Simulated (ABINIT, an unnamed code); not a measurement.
# Iridium (Fm-3m): phonons and their coupling to the electrons, part 3 of 6

Aim: phonons of metallic Iridium (Fm-3m) and how strongly they couple to the electrons.

ABINIT 10.8.3; DFT PBE, scalar-relativistic, plane waves, PseudoDojo norm-conserving pseudopotentials.

So far. Step 3 (Relaxing the cell and atoms): The volume changes by +2.9 % in this run and stands +2.9 % from the first cell. Step 4 (Ground state): The cell stands at -0.87 GPa: the relaxation ran with a smoothed and higher cutoff, and the difference is a stress of the finite basis. The relaxed cell has a = 3.867 Å (conventional setting).

The database entry behind the starting cell differs from later determinations by our own check (0.1 to 0.3 % short, probably kX units), so it need not match the best structure at ambient conditions.

## (7) Dispersion

anaddb transforms the dynamical matrices to force constants and back along the path; points of the mesh come back as solved, but for the sum rule and, in polar crystals, the LO-TO term at Γ; the rest is interpolation.

Contents of anaddb.abi:

```
ddb_filepath "all_DDB"
output_file "anaddb.abo"
outdata_prefix "anaddb"
ifcflag 1
ngqpt 4 4 4
nqshft 1
q1shft 0.0 0.0 0.0
asr 1
chneut 0
dipdip 0
dipquad 0
quadquad 0
enunit 0
eivec 0
nph1l 62
qph1l 
    0.0 0.0 0.0 1.0
    0.05 0.0 0.05 1.0
    0.1 0.0 0.1 1.0
    0.15 0.0 0.15 1.0
    0.2 0.0 0.2 1.0
    0.25 0.0 0.25 1.0
    0.3 0.0 0.3 1.0
    0.35 0.0 0.35 1.0
    0.4 0.0 0.4 1.0
    0.45 0.0 0.45 1.0
    0.5 0.0 0.5 1.0
    0.5125 0.025 0.5125 1.0
    0.525 0.05 0.525 1.0
    0.5375 0.075 0.5375 1.0
    0.55 0.1 0.55 1.0
    0.5625 0.125 0.5625 1.0
    0.575 0.15 0.575 1.0
    0.5875 0.175 0.5875 1.0
    0.6 0.2 0.6 1.0
    0.6125 0.225 0.6125 1.0
    0.625 0.25 0.625 1.0
    0.375 0.375 0.75 1.0
    0.3375 0.3375 0.675 1.0
    0.3 0.3 0.6 1.0
    0.2625 0.2625 0.525 1.0
    0.225 0.225 0.45 1.0
    0.1875 0.1875 0.375 1.0
    0.15 0.15 0.3 1.0
    0.1125 0.1125 0.225 1.0
    0.075 0.075 0.15 1.0
    0.0375 0.0375 0.075 1.0
    0.0 0.0 0.0 1.0
    0.05 0.05 0.05 1.0
    0.1 0.1 0.1 1.0
    0.15 0.15 0.15 1.0
    0.2 0.2 0.2 1.0
    0.25 0.25 0.25 1.0
    0.3 0.3 0.3 1.0
    0.35 0.35 0.35 1.0
    0.4 0.4 0.4 1.0
    0.45 0.45 0.45 1.0
    0.5 0.5 0.5 1.0
    0.5 0.475 0.525 1.0
    0.5 0.45 0.55 1.0
    0.5 0.425 0.575 1.0
    0.5 0.4 0.6 1.0
    0.5 0.375 0.625 1.0
    0.5 0.35 0.65 1.0
    0.5 0.325 0.675 1.0
    0.5 0.3 0.7 1.0
    0.5 0.275 0.725 1.0
    0.5 0.25 0.75 1.0
    0.5 0.225 0.725 1.0
    0.5 0.2 0.7 1.0
    0.5 0.175 0.675 1.0
    0.5 0.15 0.65 1.0
    0.5 0.125 0.625 1.0
    0.5 0.1 0.6 1.0
    0.5 0.075 0.575 1.0
    0.5 0.05 0.55 1.0
    0.5 0.025 0.525 1.0
    0.5 0.0 0.5 1.0
```

Contents of mrgddb.in:

```
all_DDB
merged
8
dfpt_gammao_DDB
dfpt_qo_DS1_DDB
dfpt_qo_DS2_DDB
dfpt_qo_DS3_DDB
dfpt_qo_DS4_DDB
dfpt_qo_DS5_DDB
dfpt_qo_DS6_DDB
dfpt_qo_DS7_DDB
```

Started as:

```sh
$ mrgddb < mrgddb.in > mrgddb.log
$ OMP_NUM_THREADS=1 anaddb anaddb.abi > anaddb.log
```

Numbers of over 12 decimals in the logs are rounded to 6 here.

anaddb.abo, the main output file:

```text
[banners, grids, parts of the stress and lines that vanish by symmetry left out]
-outvars_anaddb: echo values of input variables ----------------------

 Flags :
[...]
Phonon wavevector (reduced coordinates) :  0.00000  0.00000  0.00000
 Phonon energies in Hartree :
[...]
Phonon frequencies in cm-1    :
-  0.000000E+00  0.000000E+00  0.000000E+00
[...]
Phonon wavevector (reduced coordinates) :  0.05000  0.00000  0.05000
 Phonon energies in Hartree :
[...]
Phonon frequencies in cm-1    :
-  2.566042E+01  2.566042E+01  4.521557E+01
[...]
Phonon wavevector (reduced coordinates) :  0.10000  0.00000  0.10000
 Phonon energies in Hartree :
[...]
Phonon frequencies in cm-1    :
-  5.065929E+01  5.065929E+01  8.759736E+01
[...]
Phonon wavevector (reduced coordinates) :  0.15000  0.00000  0.15000
 Phonon energies in Hartree :
[...]
Phonon frequencies in cm-1    :
-  7.405052E+01  7.405052E+01  1.245327E+02
[...]
Phonon wavevector (reduced coordinates) :  0.20000  0.00000  0.20000
 Phonon energies in Hartree :
[...]
Phonon frequencies in cm-1    :
-  9.465346E+01  9.465346E+01  1.539501E+02
  Phonon wavevector (reduced coordinates) :  0.25000  0.00000  0.25000
 Phonon energies in Hartree :
[...]
Phonon frequencies in cm-1    :
-  1.114388E+02  1.114388E+02  1.747187E+02
  Phonon wavevector (reduced coordinates) :  0.30000  0.00000  0.30000
 Phonon energies in Hartree :
[...]
Phonon frequencies in cm-1    :
-  1.239516E+02  1.239516E+02  1.869770E+02
  Phonon wavevector (reduced coordinates) :  0.35000  0.00000  0.35000
 Phonon energies in Hartree :
[...]
Phonon frequencies in cm-1    :
-  1.324533E+02  1.324533E+02  1.921959E+02
  Phonon wavevector (reduced coordinates) :  0.40000  0.00000  0.40000
 Phonon energies in Hartree :
[...]
Phonon frequencies in cm-1    :
-  1.376891E+02  1.376891E+02  1.928559E+02
  Phonon wavevector (reduced coordinates) :  0.45000  0.00000  0.45000
 Phonon energies in Hartree :
[...]
Phonon frequencies in cm-1    :
-  1.404660E+02  1.404660E+02  1.917533E+02
  Phonon wavevector (reduced coordinates) :  0.50000  0.00000  0.50000
 Phonon energies in Hartree :
[...]
Phonon frequencies in cm-1    :
-  1.413307E+02  1.413307E+02  1.911039E+02
  Phonon wavevector (reduced coordinates) :  0.51250  0.02500  0.51250
 Phonon energies in Hartree :
[...]
Phonon frequencies in cm-1    :
-  1.413475E+02  1.416476E+02  1.909078E+02
  Phonon wavevector (reduced coordinates) :  0.52500  0.05000  0.52500
 Phonon energies in Hartree :
[...]
Phonon frequencies in cm-1    :
-  1.413950E+02  1.425824E+02  1.903225E+02
  Phonon wavevector (reduced coordinates) :  0.53750  0.07500  0.53750
 Phonon energies in Hartree :
[...]
Phonon frequencies in cm-1    :
-  1.414644E+02  1.440888E+02  1.893574E+02
[...]
Phonon wavevector (reduced coordinates) :  0.50000  0.17500  0.67500
 Phonon energies in Hartree :
[...]
Phonon frequencies in cm-1    :
-  1.538139E+02  1.542239E+02  1.756070E+02
  Phonon wavevector (reduced coordinates) :  0.50000  0.15000  0.65000
 Phonon energies in Hartree :
[...]
Phonon frequencies in cm-1    :
-  1.507060E+02  1.519532E+02  1.791166E+02
  Phonon wavevector (reduced coordinates) :  0.50000  0.12500  0.62500
 Phonon energies in Hartree :
[...]
Phonon frequencies in cm-1    :
-  1.479501E+02  1.494395E+02  1.823809E+02
  Phonon wavevector (reduced coordinates) :  0.50000  0.10000  0.60000
 Phonon energies in Hartree :
[...]
Phonon frequencies in cm-1    :
-  1.456163E+02  1.469294E+02  1.852898E+02
  Phonon wavevector (reduced coordinates) :  0.50000  0.07500  0.57500
 Phonon energies in Hartree :
[...]
Phonon frequencies in cm-1    :
-  1.437591E+02  1.446682E+02  1.877232E+02
  Phonon wavevector (reduced coordinates) :  0.50000  0.05000  0.55000
 Phonon energies in Hartree :
[...]
Phonon frequencies in cm-1    :
-  1.424145E+02  1.428761E+02  1.895640E+02
  Phonon wavevector (reduced coordinates) :  0.50000  0.02500  0.52500
 Phonon energies in Hartree :
[...]
Phonon frequencies in cm-1    :
-  1.416022E+02  1.417266E+02  1.907131E+02
  Phonon wavevector (reduced coordinates) :  0.50000  0.00000  0.50000
 Phonon energies in Hartree :
[...]
Phonon frequencies in cm-1    :
-  1.413307E+02  1.413307E+02  1.911039E+02
-
```

Numbers from this step:

| Quantity | Value |
| --- | --- |
| lowest frequency on the path | 0 cm⁻¹ |

Anaddb. Phonon branches along the path, in cm⁻¹:

| point | branch 1 | branch 2 | branch 3 |
| --- | --- | --- | --- |
| Γ | 0 | 0 | 0 |
| halfway | 111 | 111 | 175 |
| X | 141 | 141 | 191 |
| halfway | 142 | 148 | 186 |
| U | 141 | 164 | 174 |
| jump to K | 141 | 164 | 174 |
| halfway | 103 | 114 | 174 |
| Γ | 0 | 0 | 0 |
| halfway | 85 | 85 | 163 |
| L | 114 | 114 | 194 |
| halfway | 133 | 146 | 182 |
| W | 158 | 164 | 164 |
| halfway | 148 | 149 | 182 |
| X | 141 | 141 | 191 |

The phonon branches as a text plot (rows in cm⁻¹):

```
    189 |       ********                      ********         **
    181 |               *   ****             *        **     **
    173 |      *         ***    *                       *   *
    165 |                 **                *            ***
    157 |    **         **  *    *                      *****
    149 |              *                              ***    **
    141 |         ********** **            *         * *       **
    133 |        *          *     **                * *
    125 |   *   *            ***                   ***
    117 |                      **         *      ***
    109 |      *                               **
    101 |                       **            *
     93 |    **                     *        *
     85 |  *                     *          *
     77 |   *                     **     *
     69 |                         **       *
     60 |                                 *
     52 |  *                        **
     44 | *                         *   *
     36 |                                *
     28 | *                          *
     20 |                            *  *
     12 |
      4 |*                            **
         Γ           X  U|K            Γ         L        W     X
```

All branches are real along the path.

## (8) Sums over the zone

Sums over the zone need many more wavevectors than were solved, so the interpolation is sampled on a dense mesh.

Contents of anaddb.abi:

```
ddb_filepath "all_DDB"
output_file "anaddb.abo"
outdata_prefix "anaddb"
ifcflag 1
ngqpt 4 4 4
nqshft 1
q1shft 0.0 0.0 0.0
asr 1
chneut 0
dipdip 0
dipquad 0
quadquad 0
prtdos 2
ng2qpt 20 20 20
dosdeltae 4.5563e-06
ntemper 11
temperinc 100.0
tempermin 0.0
```

Started as:

```sh
$ OMP_NUM_THREADS=1 anaddb anaddb.abi > anaddb.log
```

anaddb.abo, the main output file:

```text
[banners, grids, parts of the stress and lines that vanish by symmetry left out]
-outvars_anaddb: echo values of input variables ----------------------

 Flags :
     ifcflag         1
 Miscellaneous information :
         asr         1
      chneut         0
 Interatomic Force Constants Inputs :
      dipdip         0
     dipquad         0
    quadquad         0
      ifcana         0
      ifcout         0
 Description of grid 1 :
        brav         1
       ngqpt         4         4         4
      nqshft         1
      q1shft
                     0.00000000E+00  0.00000000E+00  0.00000000E+00
 Phonon DOS information :
   dosdeltae  4.55630000E-06
    dossmear  4.55633525E-06
 Description of grid 2 (Fourier interp. or BZ sampling):
      ng2qpt        20        20        20
      ngrids         4
      q2shft         0.00000000E+00  0.00000000E+00  0.00000000E+00

================================================================================

 read the DDB information and perform some checks

  ==== Info on the Cryst% object ====
 Real(R)+Recip(G) space primitive vectors, cartesian coordinates (Bohr,Bohr^-1):
 R(1)=  0.0000000  3.6542288  3.6542288  G(1)= -0.1368278  0.1368278  0.1368278
 R(2)=  3.6542288  0.0000000  3.6542288  G(2)=  0.1368278 -0.1368278  0.1368278
 R(3)=  3.6542288  3.6542288  0.0000000  G(3)=  0.1368278  0.1368278 -0.1368278
 Unit cell volume ucvol=  9.7592670E+01 bohr^3
 Angles (23,13,12)=  6.00000000E+01  6.00000000E+01  6.00000000E+01 degrees
 Time-reversal symmetry is present
 Reduced atomic positions [iatom, xred, symbol]:
    1)    0.0000000  0.0000000  0.0000000  Ir

 DDB file with 8 blocks has been read.

================================================================================

 Calculation of the interatomic forces

       Homogeneous q point set in the B.Z.
 Grid q points  :       64
  1)   0.00000000E+00  0.00000000E+00  0.00000000E+00
  2)   2.50000000E-01  0.00000000E+00  0.00000000E+00
  3)   5.00000000E-01  0.00000000E+00  0.00000000E+00
  4)  -2.50000000E-01  0.00000000E+00  0.00000000E+00
  5)   0.00000000E+00  2.50000000E-01  0.00000000E+00
  6)   2.50000000E-01  2.50000000E-01  0.00000000E+00
  7)   5.00000000E-01  2.50000000E-01  0.00000000E+00
  8)  -2.50000000E-01  2.50000000E-01  0.00000000E+00
  9)   0.00000000E+00  5.00000000E-01  0.00000000E+00
 10)   2.50000000E-01  5.00000000E-01  0.00000000E+00
 11)   5.00000000E-01  5.00000000E-01  0.00000000E+00
 12)  -2.50000000E-01  5.00000000E-01  0.00000000E+00
 13)   0.00000000E+00 -2.50000000E-01  0.00000000E+00
 14)   2.50000000E-01 -2.50000000E-01  0.00000000E+00
[...]
58)   2.50000000E-01  5.00000000E-01 -2.50000000E-01
 59)   5.00000000E-01  5.00000000E-01 -2.50000000E-01
 60)  -2.50000000E-01  5.00000000E-01 -2.50000000E-01
 61)   0.00000000E+00 -2.50000000E-01 -2.50000000E-01
 62)   2.50000000E-01 -2.50000000E-01 -2.50000000E-01
 63)   5.00000000E-01 -2.50000000E-01 -2.50000000E-01
 64)  -2.50000000E-01 -2.50000000E-01 -2.50000000E-01

 The interatomic forces have been obtained

================================================================================

 Calculation of phonon density of states

 Average speed of sound partial sums:     0.1536587111E-02 (at units)
-                                   =           3.3616 [km/s]

 Debye frequency from partial sums:     0.1300873646E-02 (Ha)
-                                 =     0.8559337411E+01 (THz)
-Debye temperature from partial sums:     0.4107834078E+03 (K)

 Average speed of sound:     0.1692161391E-02 (at units)
-                      =           3.7019 [km/s]

 Debye frequency from DOS:     0.1432582730E-02 (Ha)
-                        =     0.9425941552E+01 (THz)
-Debye temperature from DOS:     0.4523738471E+03 (K)

-
```

Read from the output:

| Quantity | Value |
| --- | --- |
| share of modes beyond 3i cm⁻¹ on the dense interpolated mesh | 0 |
| zero-point energy per atom | 26.8 meV |
| heat capacity at 300 K | 23.93 J/(mol atoms K) |
| vibrational entropy at 300 K | 35.40 J/(mol atoms K) |

The phonon density of states has structure finer than the step of the table below, so its rows give means over 10 cm⁻¹, whole bins alone (the curve runs from -30 to 224 cm⁻¹). Peaks (cm⁻¹: height): 142.0: 0.0585, 183.0: 0.0797.

Tetrahedra. The phonon density of states by wavenumber; means over each step:

| wavenumber (cm⁻¹) | phonon density of states (1/cm⁻¹/cell) |
| --- | --- |
| 0 | 0 |
| 10 | 2.1e-5 |
| 20 | 1.3e-4 |
| 30 | 3.8e-4 |
| 40 | 7.9e-4 |
| 50 | 0.00131 |
| 60 | 0.00208 |
| 70 | 0.00313 |
| 80 | 0.00464 |
| 90 | 0.00692 |
| 100 | 0.0106 |
| 110 | 0.0184 |
| 120 | 0.0296 |
| 130 | 0.0363 |
| 140 | 0.0475 |
| 150 | 0.0305 |
| 160 | 0.0172 |
| 170 | 0.0130 |
| 180 | 0.0512 |
| 190 | 0.0262 |
| 200 | 0 |

Harmonic thermodynamic functions per atom, summed over the density of states scaled to three modes an atom; melting is ignored. Thermodynamic functions:

| T (K) | F_vib (meV/atom) | S (J/mol-atom/K) | C_V (J/mol-atom/K) |
| --- | --- | --- | --- |
| 0 | 26.8 | 0 | 0 |
| 50 | 26.45 | 2.776 | 7.572 |
| 100 | 22.76 | 11.63 | 17.57 |
| 200 | 2.76 | 25.9 | 22.75 |
| 300 | -29.3 | 35.4 | 23.93 |
| 400 | -69.75 | 42.35 | 24.37 |
| 500 | -116.6 | 47.81 | 24.57 |
| 600 | -168.5 | 52.3 | 24.68 |
| 700 | -224.8 | 56.11 | 24.75 |
| 800 | -284.7 | 59.42 | 24.8 |
| 900 | -347.8 | 62.34 | 24.83 |
| 1000 | -413.8 | 64.96 | 24.85 |

At 300 K the heat capacity has reached 96 % of the Dulong-Petit value.

## (9) Levels on a dense mesh

The coupling is a sum over pairs of states at the Fermi level and needs a much denser mesh than the density does.

Contents of nscf.abi:

```
# bands on a dense mesh
iscf -2
getden_filepath "gso_DEN"
tolwfr 1.0d-16
nbdbuf 2
prtwf 1

# basis, mesh and filling
ecut 30.0
ngkpt 24 24 24
nshiftk 1
shiftk 0.0 0.0 0.0
istwfk *1
occopt 7
tsmear 0.01
nband 15
nstep 100
diemac 1000000.0
prtebands 0
prtgsr 0

# cell and atoms
acell 5.167859915 5.167859915 5.167859915
rprim 
    0.0 0.7071067812 0.7071067812
    0.7071067812 0.0 0.7071067812
    0.7071067812 0.7071067812 0.0
ntypat 1
znucl 77
natom 1
typat 1
xred 
    0.0 0.0 0.0
pp_dirpath "./pseudo"
pseudos "Ir.upf"
```

Started as:

```sh
$ OMP_NUM_THREADS=1 mpirun -n 8 abinit nscf.abi > nscf.log
```

nscf.abo, the main output file:

```text
[banners, grids, parts of the stress and lines that vanish by symmetry left out]
- input  file    -> nscf.abi
- output file    -> nscf.abo
- root for input  files -> nscfi
[...]
Symmetries : space group Fm -3 m (#225); Bravais cF (face-center cubic)
[...]
mpw =         785          nfft =       19683          nkpt =         413
[...]
== DATASET  1 ==================================================================
[...]
cutoff_energies: {ecut:  30.0, pawecutdg:  -1.0, }
[...]
-outvars: echo values of variables after computation
            acell      5.1678599150E+00  5.1678599150E+00  5.1678599150E+00 Bohr
================================================================================
```

[end of part 3 of 6]

[Host names and launcher messages were left out of these logs when they were recorded.]

[Logs are printed without paths, hosts, clocks, repeated set-up lines and the standing remarks that a program may print on its own settings, such as how far it seeks lower states.]

[Hosts, paths, dates, database ids (printed as entryN), source tags and the programs' standing remarks are cut or masked in the printed files.]
